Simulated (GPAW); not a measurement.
Two runs on KI (Fm-3m).

```xyz
2
Lattice="0.0000 3.5328 3.5328 3.5328 0.0000 3.5328 3.5328 3.5328 0.0000" Properties=species:S:1:pos:R:3 pbc="T T T"
K     0.0000    0.0000    0.0000
I     3.5328    3.5328    3.5328
```

The cell and positions come from the Crystallography Open Database and are kept as given unless a step says otherwise. Spin-orbit coupling is left out unless a run names it.

The first (GPAW, G0W0 on PBE, PAW, 4×4×4 mesh, 609 bands, screening to 210 eV, Godby-Needs plasmon pole) moved the gap on the mesh from 3.98 eV to 6.15 eV.

Question: What gap does the second give (GPAW, one-shot PBE0 on PBE, PAW, 4×4×4 mesh, static)?

5.64 eV, that is −0.51 eV from the first. A hybrid holds a fixed share of exchange, and no screening is computed.

Wall times in the study that this comes from, which may hold more runs than are used here (GPAW, KI, 2 atoms, cutoff 450 eV), all on 4 MPI ranks of Intel Xeon 6975P-C (Granite Rapids), shared host:

| run | level | k-mesh | bands | screening cutoff | frequencies | wall time |
| --- | --- | --- | --- | --- | --- | --- |
| SCF | PBE | 6×6×6 | – | – | – | 5.9 s |
| states at fixed density | PBE | 4×4×4 | 1321 | – | – | 18 s |
| G0W0 | PBE | 4×4×4 | 609 | 210 eV | plasmon pole | 8.8 min |
| hybrid levels | PBE0 on PBE | 4×4×4 | – | – | – | 3 s |

Each time is that of one step. Some steps read the files of earlier runs, which need not all be listed here.

[Paths, hosts, dates, memory and timing lines, banners, echoed tables and standing remarks are left out of the program output.]

[Logs are printed without paths, hosts, clocks, repeated set-up lines and the standing remarks that a program may print on its own settings, such as how far it seeks lower states.]

[Runs of the session that timed out or met a known fault of the program may be left out.]

[Hosts, paths, dates, database ids (printed as entryN), source tags and the programs' standing remarks are cut or masked in the printed files.]
